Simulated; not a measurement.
**A low-energy model for LiMoO2 (R-3m): bands, U and J**

How strongly is the local Coulomb interaction screened in LiMoO2 (R-3m)?

Method: non-magnetic LDA, then constrained RPA, plane waves, PAW.

### 1. Starting point

The structure is trigonal, space group R-3m (No. 166). Conventional cell: a = 2.769 Å, b = 2.769 Å, c = 16.050 Å, α = 90.00°, β = 90.00°, γ = 120.00°. Nearest to Li lie 6 O at 2.05 Å. Nearest to Mo lie 6 O at 2.12 Å. Nearest to O lie 3 Li at 2.05 Å and 3 Mo at 2.12 Å. Farther neighbours and most contacts between anions are not listed.

Coordinates:

```cif
data_structure
_symmetry_space_group_name_H-M 'P 1'
_symmetry_Int_Tables_number 1
_cell_length_a 5.5836
_cell_length_b 5.5836
_cell_length_c 5.5836
_cell_angle_alpha 28.716
_cell_angle_beta 28.716
_cell_angle_gamma 28.716
_cell_volume 35.53
loop_
_atom_site_label
_atom_site_type_symbol
_atom_site_fract_x
_atom_site_fract_y
_atom_site_fract_z
_atom_site_occupancy
Li1 Li 0.50000 0.50000 0.50000 1
Mo2 Mo 0.00000 0.00000 0.00000 1
O3 O 0.24639 0.24639 0.24639 1
O4 O 0.75361 0.75361 0.75361 1
```

The cell and positions are those that the Materials Project relaxed with its own functionals (PBE, PBE+U or r2SCAN), kept fixed. The program's search for lower electronic states was switched off, so nothing shows that the state found is the lowest. The default PAW set here is soft_2. Its files were made with PBE.

### 2. LDA bands and orbital weights

This step: DFT, LDA, plane waves, PAW.

File input.yaml:

```yaml
crystal:
  lattice:
    - [-4.39417466, -2.43600495, 2.43600495]
    - [-2.43600495, -4.39417466, 2.43600495]
    - [-2.43600495, -2.43600495, 4.39417466]
  atoms:
    - { symbol: Li, position: [0.5, 0.5, 0.5] }
    - { symbol: Mo, position: [0.0, 0.0, 0.0] }
    - { symbol: O, position: [0.24639321, 0.24639321, 0.24639321] }
    - { symbol: O, position: [0.75360679, 0.75360679, 0.75360679] }
kpoints:
  mp_grid: { grid: [10, 10, 10] }
  band_path:
    path:
      - [[0.0, 0.0, 0.0], [0.5, 0.5, 0.5], [0.81844735, 0.18155265, 0.5]]
      - [[0.5, -0.18155265, 0.18155265], [0.5, 0.0, 0.0], [0.0, 0.0, 0.0], [0.34077632, -0.34077632, 0.0]]
      - [[0.65922368, 0.0, 0.34077632], [0.5, 0.0, 0.5], [0.0, 0.0, 0.0]]
    npoints: 10
hamiltonian:
  xc: lda
scf:
  occupations: { method: gaussian, width: 0.08 }
  n_extra_bands: 19
  max_iter: 150
  lower_state_search: "off"
output:
  eigenvalues: true
  fatbands: true
  write_density: true
  write_potential: true
  elf: true
  volumetric_format: npy
```

On the command line:

```
dft run input.yaml --threads 4 --pin off --max-ram 9216MiB --backend cpu --events-out ev --progress --plain --runs-dir out
```

Numbers of over 12 decimals in the logs are rounded to 6 here.

Log:

```text
basis.fft_grid_basis auto: the FFT boxes are laid along the combinations [[1, -1, 0], [0, 1, 0], [0, -1, 1]] of the cell's own vectors, 2.769, 5.584 and 2.769 Å long. The dense box has 20×40×20 points. Along the cell's own vectors, as sized, it would have 40×40×40, 4.00 times as many. Of the 12 symmetry operations that the crystal satisfies within crystal.symmetry.tolerance (time reversal apart; of a slab, those that [...]
scf.n_extra_bands = 19 over 15 filled bands (N_el = 29.0): the run solves 34 bands
Engine: dft, aarch64-unknown-linux-gnu
Pseudopotentials: kind: paw
Pseudopotential: Li, paw, valence charge 3, recommended cutoff 420 eV (normal), Li.paw
Pseudopotential: Mo, paw, valence charge 14, recommended cutoff 420 eV (normal), Mo.paw
Pseudopotential: O, paw, valence charge 6, recommended cutoff 420 eV (normal), O.paw
Functional definition: SPW92
  exchange = slater_x
  correlation = pw_c
Crystal: 4 atoms, lattice volume = 35.531 Å³
Basis set: ecut = 420 eV, 707 PW (Γ), FFT grids on a1−a2, a2, −a2+a3
Bands: 34, of which v1, the nominal top of the filled ones, is band 15 counted from 1 (14 counted from 0)
Symmetry: 12 space group operations
Space group: R-3m (ITA 166), of the structure as read, at distance tolerance 3.3e-5 Å
k-points: 116 of 1000
Non-local potential: Li, projectors of the file, l = 0: 3, l = 1: 2, l = 2: 1
Non-local potential: Mo, projectors of the file, l = 0: 3, l = 1: 2, l = 2: 2, l = 3: 1
Non-local potential: O, projectors of the file, l = 0: 2, l = 1: 2, l = 2: 1
PAW form: soft (Blöchl's): semilocal exchange-correlation on the pseudo side does not see the compensation charge
PAW frozen core: Mo, regenerated for the run's functional, and the local potential with it (the file was generated under x = pbe(κ = 0.804, μ = 0.219515), c = pbe(β = 0.066725))
PAW frozen core: O, regenerated for the run's functional, and the local potential with it (the file was generated under x = pbe(κ = 0.804, μ = 0.219515), c = pbe(β = 0.066725))
PAW one-centre angular grid: Li, 110 points (default); XC on 64 Gauss nodes
PAW one-centre angular grid: Mo, 590 points (default); XC on 64 Gauss nodes
PAW one-centre angular grid: O, 110 points (default); XC on 64 Gauss nodes
Initial density: superposition of atomic densities (neutral atoms: chi_scale 0, normalization atom), corrected by the library's trained network
Initial wavefunctions: pseudopotential atomic-orbital guess
Functional: x = slater, c = lda
SCF iter   1: F=—  HF=-6158.004481 eV  |F-HF|=—  |Δ(HF+E_count)|=         —  Δρ=1.57e-2  dr2=1.00e-1  ethr=1.77e-3  ⟨swp⟩=5.1  Hψ=18670  notcnv=0  defer=788
preconditioner: auto → none  [metal: Δε(μ)=0.011 eV  Ē_g=23.708 eV  σ=0.080 eV  W_gap=0.07  n_scr=4 (ndim 8)  ℏωp=27.2 eV  f_vac=0.000  D(μ)=1.92/eV (n_scr^D=22)  sad-step TF]
SCF iter   2: F=—  HF=-6157.986412 eV  |F-HF|=—  |Δ(HF+E_count)|=   1.81e-2  Δρ=8.82e-3  dr2=6.40e-2  ethr=3.46e-4  ⟨swp⟩=1.3  Hψ=4922  notcnv=0  defer=1153
SCF iter   3: F=—  HF=-6157.967672 eV  |F-HF|=—  |Δ(HF+E_count)|=   1.87e-2  Δρ=2.32e-3  dr2=1.29e-3  ethr=2.21e-4  ⟨swp⟩=2.0  Hψ=3686  notcnv=0  defer=1153
SCF iter   4: F=—  HF=-6157.967290 eV  |F-HF|=—  |Δ(HF+E_count)|=   3.82e-4  Δρ=5.96e-4  dr2=1.05e-4  ethr=4.44e-6  ⟨swp⟩=2.0  Hψ=3186  notcnv=0  defer=1153
SCF iter   5: F=—  HF=-6157.967263 eV  |F-HF|=—  |Δ(HF+E_count)|=   2.68e-5  Δρ=1.41e-4  dr2=9.47e-6  ethr=3.63e-7  ⟨swp⟩=2.1  Hψ=3282  notcnv=0  defer=1153
SCF iter   6: F=—  HF=-6157.967261 eV  |F-HF|=—  |Δ(HF+E_count)|=   2.35e-6  Δρ=2.05e-5  dr2=1.42e-7  ethr=3.27e-8  ⟨swp⟩=1.9  Hψ=3581  notcnv=0  defer=1377
SCF iter   7: F=-6157.967261 eV  HF=-6157.967261 eV  |F-HF|=1.73e-10  |Δ(HF+E_count)|=   1.80e-8  Δρ=3.01e-6  dr2=1.43e-9  ethr=3.45e-10  ⟨swp⟩=8.0  Hψ=19131  notcnv=0
SCF 1 converged in 7 iterations: F = -6157.967261 eV  dr2 = 1.43e-9
  greatest PAW one-centre occupation: 1.000 electrons in one spin orbital (limit 2), on the Li atom at site 0 (counted from 0), in its partial waves of l = 0
NSCF: frozen V_eff on 73 k-points
SCF converged after 7 iterations
Free energy (F): -6157.967261 eV
Harris-Foulkes:  -6157.967261 eV  (|F-HF|=1.73e-10)
Internal energy: -6157.961137 eV  (E = F + TS)
E sigma→0 (E₀):  -6157.964199 eV
Entropy (-TS):   -0.006124 eV (-1.531 meV/atom)
Fermi energy:    14.064025 eV
--- Per-component energies (eV) ---
  E_band       = -171.781155
  E_kinetic    = 815.253145
  E_local      = -1819.014839  (includes V_loc(G=0)·N_el)
  E_nonlocal   = 214.306384
  E_hartree    = 640.275301
  E_xc         = -339.553306
  E_vxc        = -430.971590  (∫ρ·V_xc dr)
  E_paw        = -3401.837760  (= ΣΔE_a)
  E_vpaw       = -231.910654  (= ΣTr[D̂ρ^β])
  E_aug_tail   = 0.005028  (compensation charges beyond the density's cutoff)
  E_ewald      = -2268.061747
  E_core_change = 0.666659  (= ΣΔE_core)
  E_smearing   = -0.006124  (= −TS)
  E_closure    = 0.000000  (closes the sum)
  Σ components = -6157.967261   (vs F -6157.967261, Δ=0.00e0)
--- Band table (eV; the first three rows and the last of 116) ---
  k-point 0: bands = [... 11 lower, 11.0360, 11.0360, 12.1028, 13.4086, 13.4086, 16.6628, 16.6628, 18.1776, ... 15 higher]
  k-point 1: bands = [... 11 lower, 10.3484, 10.8033, 12.2301, 13.3014, 13.6872, 16.5175, 16.7411, 18.6605, ... 15 higher]
  k-point 2: bands = [... 11 lower, 10.0239, 10.4677, 12.1078, 13.5436, 14.3522, 16.5965, 16.9394, 19.7473, ... 15 higher]
  k-point 115: bands = [... 11 lower, 10.9625, 10.9625, 12.7937, 13.4448, 13.4448, 16.6411, 16.6411, 18.6265, ... 15 higher]
```

Run time: 2.3 s. Hardware: 4 threads of Arm Neoverse V2, shared host; peak memory 0.4 GiB.

In the SCF lines HF is the Harris–Foulkes energy and dr2 the Hartree energy of the density residual, in eV; the loop may stop once dr2 is under the threshold and the program's other checks hold. Hψ counts applications of the Hamiltonian.

Electronic bands along the path, in eV, zero at the Fermi level:

| point | band 12 | band 13 | band 14 | band 15 | band 16 | band 17 | band 18 | band 19 |
| --- | --- | --- | --- | --- | --- | --- | --- | --- |
| Γ | -3.03 | -3.03 | -1.96 | -0.66 | -0.66 | 2.60 | 2.60 | 4.11 |
| halfway | -3.07 | -3.07 | -1.55 | -0.64 | -0.64 | 2.59 | 2.59 | 4.31 |
| T | -3.10 | -3.10 | -1.27 | -0.62 | -0.62 | 2.58 | 2.58 | 4.56 |
| halfway | -4.71 | -3.90 | -1.29 | -1.15 | 1.58 | 2.66 | 2.92 | 7.00 |
| H2 | -5.42 | -4.80 | -0.33 | 0.06 | 1.57 | 3.56 | 3.56 | 9.45 |
| jump to H0 | -5.42 | -4.80 | -0.33 | 0.06 | 1.57 | 3.56 | 3.56 | 9.45 |
| halfway | -5.17 | -4.91 | -1.69 | 1.28 | 2.21 | 3.44 | 3.45 | 9.35 |
| L | -4.39 | -3.61 | -2.99 | 2.60 | 2.67 | 3.06 | 3.44 | 7.22 |
| halfway | -4.31 | -3.66 | -2.21 | -0.06 | 0.73 | 2.70 | 2.99 | 6.25 |
| Γ | -3.03 | -3.03 | -1.96 | -0.66 | -0.66 | 2.60 | 2.60 | 4.11 |
| halfway | -4.83 | -4.30 | -1.31 | -1.06 | 1.76 | 2.86 | 3.38 | 6.53 |
| S0 | -5.61 | -4.80 | -0.24 | 0.03 | 1.52 | 3.54 | 3.61 | 9.45 |
| jump to S2 | -5.61 | -4.80 | -0.24 | 0.03 | 1.52 | 3.54 | 3.61 | 9.45 |
| halfway | -5.25 | -4.34 | -2.03 | 1.41 | 2.30 | 3.28 | 3.98 | 7.71 |
| F | -4.87 | -3.93 | -3.30 | 2.64 | 2.68 | 3.68 | 4.06 | 5.73 |
| halfway | -4.30 | -3.70 | -2.05 | -0.21 | 0.69 | 2.87 | 3.01 | 5.94 |
| Γ | -3.03 | -3.03 | -1.96 | -0.66 | -0.66 | 2.60 | 2.60 | 4.11 |

Of the projections kept (Mo 4d, O 2p), the largest for each band there; the rest of the weight can lie on other orbitals:

```
point    band 12    band 13     band 14     band 15     band 16     band 17     band 18     band 19
    Γ  O 2p 0.99  O 2p 0.99  Mo 4d 0.61  Mo 4d 0.88  Mo 4d 0.88  Mo 4d 0.69  Mo 4d 0.69  Mo 4d 0.06
    T  O 2p 0.99  O 2p 0.99  Mo 4d 0.55  Mo 4d 0.88  Mo 4d 0.88  Mo 4d 0.69  Mo 4d 0.69   O 2p 0.08
   H2  O 2p 0.73  O 2p 0.89  Mo 4d 0.68  Mo 4d 0.72  Mo 4d 0.82  Mo 4d 0.63  Mo 4d 0.61   O 2p 0.03
   H0  O 2p 0.73  O 2p 0.89  Mo 4d 0.68  Mo 4d 0.72  Mo 4d 0.82  Mo 4d 0.63  Mo 4d 0.61   O 2p 0.03
    L  O 2p 0.95  O 2p 0.98  Mo 4d 0.68  Mo 4d 0.91  Mo 4d 0.74  Mo 4d 0.60  Mo 4d 0.76   O 2p 0.02
    Γ  O 2p 0.99  O 2p 0.99  Mo 4d 0.61  Mo 4d 0.88  Mo 4d 0.88  Mo 4d 0.69  Mo 4d 0.69  Mo 4d 0.06
```

Valence density in the ac plane of the conventional cell at fractional y = 0.000, with atoms of Li and Mo and O within 0.2 Å of it. It is the smooth field of the valence electrons, not physical close to the nuclei.

Values in e/Å³, 24 rows by 14 columns, each cell a mean:
```
5.3 4.9 3.8 2.2 1.0 0.5 0.4 0.4 0.4 0.6 1.2 2.6 4.0 5.0
0.6 0.6 0.5 0.4 0.4 0.5 0.6 0.6 0.6 0.5 0.4 0.4 0.5 0.6
0.1 0.1 0.1 0.2 0.3 0.4 0.5 0.5 0.4 0.3 0.2 0.2 0.1 0.1
0.1 0.1 0.1 0.1 0.1 0.1 0.1 0.1 0.1 0.1 0.1 0.1 0.1 0.1
0.8 0.7 0.5 0.3 0.2 0.1 0.1 0.1 0.1 0.1 0.2 0.3 0.5 0.7
6.2 5.2 3.3 1.5 0.6 0.3 0.2 0.1 0.2 0.3 0.8 1.9 3.7 5.5
3.5 3.0 2.0 1.0 0.6 0.4 0.3 0.3 0.3 0.4 0.7 1.2 2.2 3.1
0.4 0.4 0.4 0.5 0.6 0.9 1.2 1.4 1.2 0.9 0.6 0.4 0.4 0.4
0.2 0.2 0.3 0.4 0.5 0.7 0.9 1.0 0.9 0.7 0.5 0.4 0.3 0.2
0.1 0.1 0.2 0.2 0.4 0.5 0.7 0.7 0.6 0.5 0.3 0.2 0.2 0.1
0.1 0.1 0.1 0.2 0.3 0.4 0.5 0.5 0.5 0.4 0.2 0.2 0.1 0.1
5.2 3.6 1.4 0.3 0.1 0.1 0.1 0.1 0.1 0.1 0.1 0.4 1.7 4.0
3.0 2.0 0.8 0.2 0.1 0.1 0.2 0.2 0.2 0.1 0.1 0.3 1.0 2.3
0.1 0.1 0.1 0.2 0.3 0.5 0.6 0.6 0.6 0.4 0.3 0.2 0.1 0.1
0.1 0.1 0.2 0.3 0.4 0.5 0.6 0.7 0.6 0.5 0.3 0.2 0.2 0.1
0.3 0.3 0.3 0.4 0.6 0.9 1.2 1.3 1.1 0.9 0.6 0.4 0.3 0.3
0.6 0.6 0.5 0.5 0.6 0.7 1.0 1.1 0.9 0.7 0.5 0.5 0.5 0.6
5.1 4.3 2.8 1.4 0.6 0.4 0.3 0.2 0.3 0.4 0.8 1.7 3.1 4.6
4.8 4.0 2.5 1.2 0.5 0.2 0.1 0.1 0.2 0.3 0.6 1.4 2.8 4.2
0.4 0.3 0.3 0.2 0.1 0.1 0.1 0.1 0.1 0.1 0.1 0.2 0.3 0.3
0.1 0.1 0.1 0.1 0.1 0.1 0.2 0.2 0.2 0.1 0.1 0.1 0.1 0.1
0.1 0.1 0.2 0.2 0.3 0.4 0.6 0.6 0.5 0.4 0.3 0.2 0.2 0.1
1.3 1.2 0.8 0.6 0.5 0.5 0.5 0.5 0.5 0.5 0.5 0.6 0.9 1.2
6.1 5.8 4.8 2.9 1.3 0.6 0.4 0.3 0.4 0.7 1.6 3.4 5.0 5.9
```
Columns run along a (2.8 Å), rows up along c (16.0 Å), edges of the conventional cell, whose origin can differ from the input's. Atoms in or near the plane, at fractional coordinates: Li at (0.00, 0.50), Mo at (0.00, 0.00), O at (0.00, 0.25), O at (0.00, 0.75).

ELF in the ac plane of the conventional cell at fractional y = 0.000, with atoms of Li and Mo and O within 0.2 Å of it. It is the smooth field of the valence electrons, not physical close to the nuclei.

Ten even steps from '_' (0.03) to '@' (0.81), each cell a mean:
```
##%%##**--::::::::::==**##%%
--::::::--++******++--::::--
____..::==**######**==::____
__________..........________
%%%%##++--..______..--**##%%
##%%@@@@%%==..__::++%%@@@@##
##%%%%##==::......--++##%%%%
----::::--==++++++--::::----
::::::::::----------::::::::
____..::==++******++--::..__
______::==**######**--..____
@@%%++____....::....__..++%%
**++--__..::------::__..--**
______::++**%%%%##**==::____
......::--====++==--::......
::::::::--========----::::::
++==--::::--==++==--::--====
##%%@@%%**--......--##@@@@##
%%@@@@@@##==..__..==%%@@@@%%
****++--..__________::==++**
________..::::::::::..______
____..--++**##%%##**==::..__
++==--::--==++++++==::::--==
**##%%##==::::::::--++##%%##
```
Columns run along a (2.8 Å), rows up along c (16.0 Å), edges of the conventional cell, whose origin can differ from the input's. Atoms in or near the plane, at fractional coordinates: Li at (0.00, 0.50), Mo at (0.00, 0.00), O at (0.00, 0.25), O at (0.00, 0.75).

[end of part 1 of 2]

[Paths, hosts, dates, memory and timing lines, banners, echoed tables and standing remarks are left out of the program output.]

[Logs are printed without paths, hosts, clocks, repeated set-up lines and the standing remarks that a program may print on its own settings, such as how far it seeks lower states.]

[Runs of the session that timed out or met a known fault of the program may be left out.]

[Hosts, paths, dates, database ids (printed as entryN), source tags and the programs' standing remarks are cut or masked in the printed files.]
